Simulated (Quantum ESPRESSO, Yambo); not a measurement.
# BaTiO3 (P4mm): Bethe-Salpeter spectra with Yambo, part 2 of 2

Wanted: excitons and ε₂ of BaTiO3 (P4mm).

Quantum ESPRESSO 7.5 and Yambo 5.3.0; PBE and many-body steps on it, plane waves. Known limits of the many-body steps: not at the basis limit; coarse k mesh; bindings not settled in the k mesh.

So far. Step 9 (Finite momentum (q 3)): The lowest state lies at 3.296 eV. Step 12 (Empty states on the mesh, 6×6×6 mesh, 56 bands): On this mesh the gap is 1.825 eV.

The database entry behind the starting cell differs from later determinations by our own check (c/a about 0.6 % short), so it need not match the best structure at ambient conditions.

## (13) Conversion and set-up

This step: Yambo 5.3.0; conversion and set-up on PBE with spin-orbit coupling, plane waves, norm-conserving pseudopotentials.

Command:

```bash
$ (cd o/x.save; p2y > p2y.log; mv SAVE ../..); yambo > setup.log
```

## (14) k mesh (6×6×6)

This step: Bethe-Salpeter equation on PBE with a scissors shift with spin-orbit coupling, plane waves, norm-conserving pseudopotentials.

The input, bse11.in:

```
optics
bss
bse
em1s
dipoles
rim_cut
RandQpts= 1000000
RandGvec= 1 RL
Chimod= "HARTREE"
BSKmod= "SEX"
BSEmod= "resonant"
BSSmod= "d"
BSENGexx= 30 Ry
BSENGBlk= 4 Ry
% BSEQptR
 1 | 1 |
%
% BSEBands
 37 | 46 |
%
% BEnRange
 0 | 7 | eV
%
% BDmRange
 0.1 | 0.1 | eV
%
BEnSteps= 141
% BLongDir
 1 | 0 | 0 |
%
% BndsRnXs
 1 | 56 |
%
NGsBlkXs= 4 Ry
% LongDrXs
 1 | 1 | 1 |
%
% KfnQP_E
 1.54 | 1.0 | 1.0 |
%
WRbsWF
```

Command:

```bash
$ OMP_NUM_THREADS=1 mpirun -n 4 yambo -F bse11.in -J bse11 -C bse11 > bse11.log
```

Numbers from this step:

| Item | Value |
| --- | --- |
| transitions in the window | 5184 |
| direct gap of the transition levels | 3.598 eV |
| lowest state | 3.266 eV |
| first strong exciton (over a fiftieth of the strongest listed) | 3.269 eV |
| binding of the lowest state below the direct gap | 0.3317 eV |
| Coulomb term of one mesh cell | 0.3139 eV |

The binding is 1.1 times the screened Coulomb term of one mesh cell (0.31 eV), so it is not shown settled.

The lowest state lies at 3.266 eV, 0.332 eV under the direct gap.

The ε₂ has structure finer than the step of the table below, so its rows give means over 0.2 eV, whole bins alone (the curve runs from 0 to 7 eV). Peaks (eV: height): BSE 3.50: 3.04, 4.00: 3.74, 5.05: 4.51; no electron-hole interaction 4.85: 3.32, 5.65: 5.81.

Field along x; broadening 0.1 eV; transition window only. Limits: finite bands, cutoff and mesh; exciton not shown settled in the k mesh. Table of ε₂ by photon energy; means over each step:

```
photon energy (eV)     BSE  no electron-hole interaction
               0.2  0.0144                        0.0101
               0.4  0.0160                        0.0111
               0.6  0.0179                        0.0122
               0.8  0.0202                        0.0134
               1.0  0.0229                        0.0149
               1.2  0.0264                        0.0166
               1.4  0.0306                        0.0186
               1.6  0.0361                        0.0211
               1.8  0.0434                        0.0242
               2.0  0.0533                        0.0280
               2.2  0.0674                        0.0329
               2.4  0.0889                        0.0394
               2.6   0.125                        0.0484
               2.8   0.197                        0.0614
               3.0   0.400                        0.0823
               3.2    1.34                         0.122
               3.4    2.31                         0.233
               3.6    2.74                         0.617
               3.8    3.08                          1.14
               4.0    3.47                          1.41
               4.2    2.90                          1.71
               4.4    2.92                          2.09
               4.6    2.31                          2.79
               4.8    2.65                          3.25
               5.0    4.14                          2.65
               5.2    3.19                          2.31
               5.4    1.61                          2.82
               5.6   0.813                          5.28
               5.8   0.535                          4.15
               6.0   0.240                          2.46
               6.2   0.129                          1.27
               6.4  0.0879                         0.432
               6.6  0.0660                         0.218
               6.8  0.0521                         0.138
```

The window of bands is narrower than in the first exciton run, so this row is not like for like with it.

## (15) The runs together

```
                                   run   mesh  transitions  broadening (eV)  direct gap (eV)  lowest state (eV)  binding (eV)  mesh cell's term (eV)  tallest peak (eV)  height
                              excitons  4×4×4         3072              0.1            3.598              3.173         0.425                  0.415               4.75    9.99
                      levels from G0W0  4×4×4         2304              0.1            3.598              3.184         0.413                  0.415               5.20    7.97
                   beyond Tamm-Dancoff  4×4×4         1024              0.1            3.598              3.184         0.414                  0.415               5.00    4.15
                 finite momentum (q 2)  4×4×4         1536              0.1                -              3.239             -                      -               4.75    3.50
                 finite momentum (q 3)  4×4×4         1536              0.1                -              3.296             -                      -               5.10    1.52
RPA with local fields (no direct term)  4×4×4         3072              0.1            3.598                  -             -                      -               5.75    9.34
                        k mesh (6×6×6)  6×6×6         5184              0.1            3.598              3.266         0.332                  0.314               5.05    4.51
```

## (16) Summary of results

| Property | Result |
| --- | --- |
| excitons | lowest state 3.173 eV (not settled in the k mesh) |
| levels from G0W0 | lowest state 3.184 eV (not settled in the k mesh) |
| beyond Tamm-Dancoff | lowest state 3.184 eV (not settled in the k mesh) |
| finite momentum (q 2) | lowest state 3.239 eV (not settled in the k mesh) |
| finite momentum (q 3) | lowest state 3.296 eV (not settled in the k mesh) |
| RPA with local fields (no direct term) | tallest peak 5.8 eV |
| k mesh (6×6×6) | lowest state 3.266 eV (not settled in the k mesh) |

**Reading.** On the 4×4×4 mesh the lowest exciton lies at 3.173 eV, 0.425 eV below the direct gap; one cell of the mesh carries a screened Coulomb term of 0.41 eV by a cubic estimate, rough for this lattice, so this binding is not shown settled. That state is dark or weak; the first strong one lies at 3.177 eV. Bindings below are those of the lowest state. Levels from G0W0, against «excitons (4×4×4)»: the lowest state moves by +0.011 eV (keys changed: BSEBands, BEnRange, KfnQP_E, BEnSteps and the band window). Beyond Tamm-Dancoff, against «excitons (4×4×4)»: the lowest state moves by +0.011 eV (keys changed: BSEBands, BSEmod, BEnRange, BEnSteps and the band window). Finite momentum (q 2), against «excitons (4×4×4)»: the lowest state moves by +0.066 eV (keys changed: BSEBands, BSEQptR, BEnRange, BEnSteps and the band window). Finite momentum (q 3), against «excitons (4×4×4)»: the lowest state moves by +0.123 eV (keys changed: BSEBands, BSEQptR, BEnRange, BEnSteps and the band window). RPA with local fields (no direct term), against «excitons (4×4×4)»: the tallest peak goes from 4.75 eV to 5.75 eV (keys changed: BSKmod, BSSmod and BSHayTrs). k mesh (6×6×6), against «excitons (4×4×4)»: the lowest state moves by +0.093 eV (keys changed: BndsRnXs, NGsBlkXs, BSEBands, BSENGBlk, BEnRange, BEnSteps, the mesh and the band window). A rigid shift treats all transitions alike. In the G0W0 table the openings from the upper filled bands to the empty bands at the same k run from +1.54 to +2.06 eV (median +1.85), where the shift is +1.54 eV, so peaks stand off by such differences. Lines within a few meV of each other can be one level split by numerical noise, or distinct levels. Screening is static and electronic alone, and only transitions inside the band window count. The 4×4×4 mesh is coarse for this cell, which bears on the long-range parts of exchange and screening.

[Paths, hosts, dates, memory and timing lines, banners, echoed tables and standing remarks are left out of the program output.]

[Logs are printed without paths, hosts, clocks, repeated set-up lines and the standing remarks that a program may print on its own settings, such as how far it seeks lower states.]

[Runs of the session that timed out or met a known fault of the program may be left out.]

[Hosts, paths, dates, database ids (printed as entryN), source tags and the programs' standing remarks are cut or masked in the printed files.]
